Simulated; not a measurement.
# V_Cl (site 1) (+1) in a 54-atom cell of K2SnCl6 (P2_1/c), part 2 of 2

Aim: the structure, spin and electronic states of V_Cl (site 1) in K2SnCl6 (P2_1/c) with charge +1. The model is a cell of 54 host atoms with 1 Cl taken out.

Plane-wave PAW DFT, PBEsol; relaxation and single points of a defect supercell at fixed charge in a uniform background.

So far: The starting structure; Relaxation, PBEsol.

## (3) Single point on the relaxed structure

Level of this step: plane-wave PAW DFT, PBEsol; single point of a charged defect supercell on the structure relaxed with PBEsol.

The relaxed structure is kept and the sampling changed to a 2×2×2 shifted mesh. This run also reports how far each state near the gap is spread.

The sampling is now a 2×2×2 shifted mesh.

qp1.point/input.yaml reads:

```yaml
crystal:
  checkpoint: "../qp1.relax.run"
  host: checkpoint
total_charge: 1
basis:
  ecutwfc: 420
  xc_grid: 2
hamiltonian:
  xc: pbesol
kpoints:
  mp_grid: { grid: [2, 2, 2], shift: [0.5, 0.5, 0.5] }
scf:
  occupations: { method: fermi_dirac, width: 0.01 }
  max_iter: 100
output:
  forces: true
  eigenvalues: true
  charged_corrections:
    epsilon: 2.87
    static_epsilon: [[6.18, 0.0, -0.06], [0.0, 5.71, 0.0], [-0.06, 0.0, 6.23]]
    defect_position: [0.388953, 0.603574, 0.241929]
  eigenstates: { localisation: true }
  populations: true
  band_densities: [{ bands: [v1, v1] }, { bands: [c1, c1] }]
  write_density: true
  write_potential: true
  volumetric_format: npy
  elf: true
checkpoint:
  read: "../qp1.relax.run"
  write: "../qp1.point.run"
  compress: false
  write_wavefunctions: false
  write_every: 100000
```

On the command line:

```console
> dft run input.yaml --threads 4 --pin off --max-ram 7536MiB --backend cpu --events-out ev --progress --plain --runs-dir out
```

Numbers of over 12 decimals in the logs are rounded to 6 here.

What it wrote:

```text
[...]
crystal.checkpoint: the structure is that of <dir>, a `relax` run, at its step 19: its result, under pbesol at a charge of 1 e; 53 atoms read, 0 with a starting moment; crystal.structure_sha256 for this input is
[...]
Crystal: 53 atoms, lattice volume = 1525.918 Å³
Basis set: ecut = 420 eV, 29843 PW (Γ), exchange–correlation on 216×144×162 points (8 copies of the dense FFT grid, shifted against one another)
Bands: 271, of which v1, the nominal top of the filled ones, is band 218 counted from 1 (217 counted from 0)
Symmetry: 1 space group operations
[...]
k-points: 4 of 8 (time reversal used)
[...]
Stability of the state it starts from, as read at its close in the unpolarized treatment: not read negative (Ritz values of 1 − χ₀K, real part plus size of imaginary part, from 1.0 to 1.9, by its mixing steps under no symmetry)
[...]
iter 1 solved again at ethr=9.95e-8 eV; its pass at ethr=3.10e-3 eV (dr2=4.34e-4 eV) is discarded
[...]
SCF iter   5: F=-91100.532009 eV  HF=-91100.532009 eV  |F-HF|=1.03e-9  |Δ(HF+E_count)|=   1.32e-7  Δρ=7.00e-7  dr2=1.22e-8  ethr=2.29e-11  ⟨swp⟩=15.2  Hψ=8855  notcnv=0
SCF 1 converged in 5 iterations: F = -91100.532009 eV  dr2 = 1.22e-8
[...]
SCF converged after 5 iterations
Free energy (F): -91100.532009 eV
[...]
Internal energy: -91100.532009 eV  (E = F + TS)
E sigma→0 (E₀):  -91100.532009 eV
Fermi energy:    2.962858 eV
[...]
--- Forces (eV/Å), atoms counted from 1 ---
  atom   1  K      0.00165371    -0.00023512    -0.00090398
  atom   2  K     -0.00082749     0.00011628    -0.00066836
  [... 1 atom left out ...]
  atom   4  K     -0.00134989     0.00047759    -0.00054795
  [... 2 atoms left out ...]
  atom   7  K      0.00015890    -0.00100727     0.00077310
  [... 9 atoms left out ...]
  atom  17  Sn     0.00411330    -0.00491601     0.00209046
  [... 1 atom left out ...]
  atom  19  Cl    -0.00097145     0.00183192     0.00405890
  [... 2 atoms left out ...]
  atom  22  Cl    -0.00290487     0.00225972    -0.00369555
  [... 6 atoms left out ...]
  atom  29  Cl     0.00205027     0.00076709     0.00151418
  [... 2 atoms left out ...]
  atom  32  Cl    -0.00060624     0.00001248     0.00056318
  [... 2 atoms left out ...]
  atom  35  Cl    -0.00322064    -0.00499795    -0.00107850
  [... 5 atoms left out ...]
  atom  41  Cl    -0.00167334     0.00336398    -0.00067073
  [... 4 atoms left out ...]
  atom  46  Cl    -0.00425911    -0.00227855    -0.00081828
  [... 7 atoms left out ...]
  max |Σ_I F_I| component: 8.36e-6 eV/Å
--- Charged-cell corrections in eV (Makov–Payne, q = +1.000 e, ε = 2.870 of the electrons, [[6.180, 0.000, -0.060], [0.000, 5.710, 0.000], [-0.060, 0.000, 6.230]] with the ions) ---
[...]
E_corr1          = +0.606632  (monopole, q²α_M/2εL)
  F Makov-Payne    = n/a  (the rows are of the electrons' constant alone; dft place-levels tells what screens the charge)
[...]
--- Band table (eV) ---
[...]
[... further k-points left out ...]
--- Löwdin populations: 53 sites ---
  site symbol       q [e]
     0      K      8.2398
     1      K      8.2283
  [... 1 atom left out ...]
     3      K      8.2343
  [... 2 atoms left out ...]
     6      K      8.2315
  [... 9 atoms left out ...]
    16     Sn     12.8218
  [... 1 atom left out ...]
    18     Cl      7.3532
  [... 2 atoms left out ...]
    21     Cl      7.3098
  [... 6 atoms left out ...]
    28     Cl      7.3973
  [... 2 atoms left out ...]
    31     Cl      7.3927
  [... 2 atoms left out ...]
    34     Cl      7.3985
  [... 5 atoms left out ...]
    40     Cl      7.3092
  [... 4 atoms left out ...]
    45     Cl      7.3492
  [... 7 atoms left out ...]
  spilling = 0.004202 (of n_electrons = 436.000000)
--- Band densities, each state counted as filled ---
  window                                       electrons  max residual (eV)  cut levels
  bands: [v1, v1]                               2.000000             3.4e-9           0
  bands: [c1, c1]                               2.000000             1.0e-4           0
```

The job ended after 97 s (4 threads of Arm Neoverse V2, shared host; peak memory 5.4 GiB).

Under PBEsol at a 2×2×2 shifted mesh the largest force component on this structure is 0.01 eV/Å.

From eigenstates.tsv, first k-point; energies on the run's zero. The participation number counts the atoms that a state is spread over, of 53; bands count from 0.

```csv
spin,band,energy (eV),occupation,participation,largest share on,share
both,212,1.417,2.00,26.9,Cl51,0.07
both,213,1.432,2.00,25.8,Cl21,0.06
both,214,1.449,2.00,15.9,Cl27,0.11
both,215,1.468,2.00,15.6,Cl26,0.13
both,216,1.493,2.00,12.6,Cl50,0.13
both,217,1.542,2.00,12.1,Cl50,0.16
both,218,4.425,0.00,6.9,Sn17,0.28
both,219,4.687,0.00,27.4,Sn16,0.08
both,220,4.802,0.00,22.7,Sn13,0.11
both,221,5.040,0.00,18.4,Sn13,0.12
both,222,5.074,0.00,24.0,Sn14,0.11
```

Under PBEsol at the first k-point of a 2×2×2 shifted mesh, the highest filled state is spread over 12 of 53 atoms, and the lowest empty one, 2.88 eV above it, is spread over 7 of 53 atoms.

Löwdin populations of the atoms near the centre, and their excess over far atoms of the same element, which can also hold differences between inequivalent host sites (the log counts sites from 0):

```csv
atom,distance from the centre (Å),electrons,excess
Cl41,2.60,7.309,-0.073
Sn17,2.61,12.822,-0.053
Cl22,3.00,7.310,-0.072
Cl46,3.30,7.349,-0.033
Cl29,3.45,7.397,0.015
K7,3.51,8.232,-0.005
Cl35,3.53,7.399,0.016
Cl19,3.58,7.353,-0.029
```

Smooth density of the highest filled band in the ab plane at fractional z = 0.242, through the centre, with atoms of K and Cl within 0.45 Å of it.

Ten steps, logarithmic in the rise over the least value, from '0' (0.00 Å⁻³) to '9' (0.11 Å⁻³), each cell a mean:
```
34445521000000011111100000000000000000000001
45435420000000000000000000000000000000000002
45543210000000000000000000000000012332100002
33321000000000000000000000000000146664210001
11100000000000000000000000000001368985310000
00000000000000000000000000000012379985210000
00000000000000000000000000000136766763100000
00000000000000000000000000000258997421000000
00000000000000000000000000001357886310000000
00000000000000000000000000001245653200000000
00000000000000000000000000000123321000000000
00000111000000000000000000000011100000000000
01222442100000000000000000000000000000000000
13543653100000000000000000000000122100000000
25643542100000000000000000000012344310000000
24532321000000000000000000001235677520000000
12211100000000000000000000012466788630000000
01000000000000000000000000013687577520000000
00000000000000000000000000024688665310000000
00000000000000000122221000013566532100000000
00000000000000002343442100012343210000000000
00001100000000013553553100001111000000000000
01122210000000024544542000000000000000000000
12345421000000013333321000000000000000000000
```
Columns run along a (15.9 Å), rows up along b (10.1 Å). Atoms in or near the plane, at fractional coordinates: K at (0.23, 0.24), K at (0.61, 0.95), K at (0.94, 0.61), K at (0.25, 0.81), K at (0.61, 0.44), K at (0.92, 0.12), Cl at (0.07, 0.94), Cl at (0.73, 0.27), Cl at (0.09, 0.40), Cl at (0.43, 0.08), Cl at (0.77, 0.72).

Smooth density of the lowest empty band in the ab plane at fractional z = 0.242, through the centre, with atoms of K and Cl within 0.45 Å of it.

Ten even steps from '0' (0.00 × 1e-2 Å⁻³) to '9' (1.47 × 1e-2 Å⁻³), each cell a mean:
```
00000000000000000000000000000000000000000000
00001000000000000000000000000000000000000000
00000000000000000000000000000000000000000000
00000000000000000000000000000000000000000000
00000000000000000000000000000000000000000000
00000000000000000000000000000000110000000000
00000000000000000000000000000000100000000000
00000000000000000000000000000000000000000000
00000000000000000000000000000000000000000000
00000000000000000000000000000000000000000000
00000000000000000000000000000000000000000000
00000000000000000000000000000000000000000000
00000000000000000000000000000000000000000000
00000000000000000001100000000000000000000000
00000000000000000255420000000000000000000000
00000000000000013798521000000000000000000000
00000000000000014675310000000000000000000000
00000000000000012332100000000000000000000000
00000000000000001100000000000000000000000000
00000000000000000000000000000000000000000000
00000000000000000134200000000000000000000000
00000000000000000231100000000000000000000000
00000000000000000112100000000000000000000000
00000000000000000122100000000000000000000000
```
Columns run along a (15.9 Å), rows up along b (10.1 Å). Atoms in or near the plane, at fractional coordinates: K at (0.23, 0.24), K at (0.61, 0.95), K at (0.94, 0.61), K at (0.25, 0.81), K at (0.61, 0.44), K at (0.92, 0.12), Cl at (0.07, 0.94), Cl at (0.73, 0.27), Cl at (0.09, 0.40), Cl at (0.43, 0.08), Cl at (0.77, 0.72).

Valence density in the ab plane at fractional z = 0.242, through the centre, with atoms of K and Cl within 0.45 Å of it. It is the smooth field of the valence electrons, not physical close to the nuclei.

Values in e/Å³, 13 rows by 16 columns, each cell a mean:
```
1.1 1.2 0.3 0.0 0.1 0.1 0.2 0.1 0.3 3.3 1.6 0.0 0.0 0.0 0.0 0.1
1.0 0.9 0.1 0.9 1.7 0.1 0.0 0.0 0.1 1.1 0.3 0.0 0.1 0.1 0.0 0.1
0.2 0.1 0.1 2.3 2.5 0.1 0.0 0.0 0.0 0.0 0.0 0.3 1.1 0.4 0.0 0.0
0.1 0.0 0.0 0.7 0.4 0.0 0.0 0.0 0.0 0.0 0.0 0.9 1.3 0.5 0.1 0.4
0.2 0.0 0.0 0.0 0.0 0.0 0.0 0.0 0.0 0.0 0.0 0.6 0.9 0.1 1.6 2.7
0.1 0.1 0.0 0.0 0.0 0.0 0.0 0.0 0.0 0.2 0.2 0.1 0.1 0.1 1.8 1.8
0.1 0.8 0.4 0.0 0.0 0.0 0.1 0.1 0.1 2.3 1.3 0.0 0.0 0.0 0.2 0.1
0.7 1.3 0.7 0.0 0.0 0.0 0.2 0.1 0.3 2.5 0.8 0.1 0.1 0.0 0.0 0.0
0.6 1.2 0.3 0.6 0.5 0.1 0.1 0.1 0.1 0.3 0.1 0.9 0.9 0.1 0.0 0.0
0.1 0.1 0.3 3.2 1.6 0.0 0.0 0.0 0.0 0.0 0.3 1.2 1.1 0.1 0.1 0.1
0.1 0.0 0.3 2.2 0.6 0.0 0.3 0.5 0.1 0.0 0.2 1.0 0.3 0.1 1.4 1.4
0.1 0.1 0.1 0.1 0.0 0.1 1.1 1.3 0.2 0.0 0.1 0.1 0.0 0.2 3.1 1.8
0.3 0.8 0.2 0.0 0.0 0.2 1.3 0.9 0.1 1.2 1.0 0.0 0.0 0.1 0.8 0.2
```
Columns run along a (15.9 Å), rows up along b (10.1 Å). Atoms in or near the plane, at fractional coordinates: K at (0.23, 0.24), K at (0.61, 0.95), K at (0.94, 0.61), K at (0.25, 0.81), K at (0.61, 0.44), K at (0.92, 0.12), Cl at (0.07, 0.94), Cl at (0.73, 0.27), Cl at (0.09, 0.40), Cl at (0.43, 0.08), Cl at (0.77, 0.72).

## (4) What came out

| Item | Value |
| --- | --- |
| charge | +1 |
| total moment | none, the run has no spin polarisation |
| energy gained in the first finished relaxation of this state as set up | 1.15 eV, from the randomly displaced start |
| largest displacement from the ideal sites | 1.00 Å |
| atoms nearest to the centre | Cl 2.60, Sn 2.61, Cl 3.00, Cl 3.30, Cl 3.45, K 3.51, Cl 3.53 Å |
| highest filled state at the first k-point | spread over 12 of 53 atoms |
| lowest empty state at the first k-point | 2.88 eV above it, spread over 7 of 53 atoms |

In words: At charge +1 the cell relaxes by 1.15 eV from its start (a figure that depends in part on that start) in its first finished relaxation; after the last one (PBEsol) atoms stand up to 1.00 Å from the ideal sites; at the first k-point the highest filled state is spread over 12 of 53 atoms and the lowest empty one lies 2.88 eV above it. The energy fell by 1.150 eV from the randomly displaced start; against the sites as typed, Cl41 ends farthest off, by 1.00 Å, once the mean shift is taken out. Atoms in the farther half of the cell moved by 0.12 Å (median): the host may distort by itself, the coarse k-points may move its atoms, or the cell is too small for the defect's strain, so these moves and energies may not be those of an isolated defect. What this leaves open: PBEsol makes the gap too small and tends to spread out bound carriers; spin–orbit coupling, which can matter with heavy atoms, is left out.

[Logs are printed without paths, hosts, clocks, repeated set-up lines and the standing remarks that a program may print on its own settings, such as how far it seeks lower states.]

[Hosts, paths, dates, database ids (printed as entryN), source tags and the programs' standing remarks are cut or masked in the printed files.]

[A defect's name tells the site on which it was built; relaxed atoms can leave that site.]

[For some hosts the program warned that the k-mesh of the response run may be too coarse for force constants and the static dielectric constant; such warnings are not shown here.]
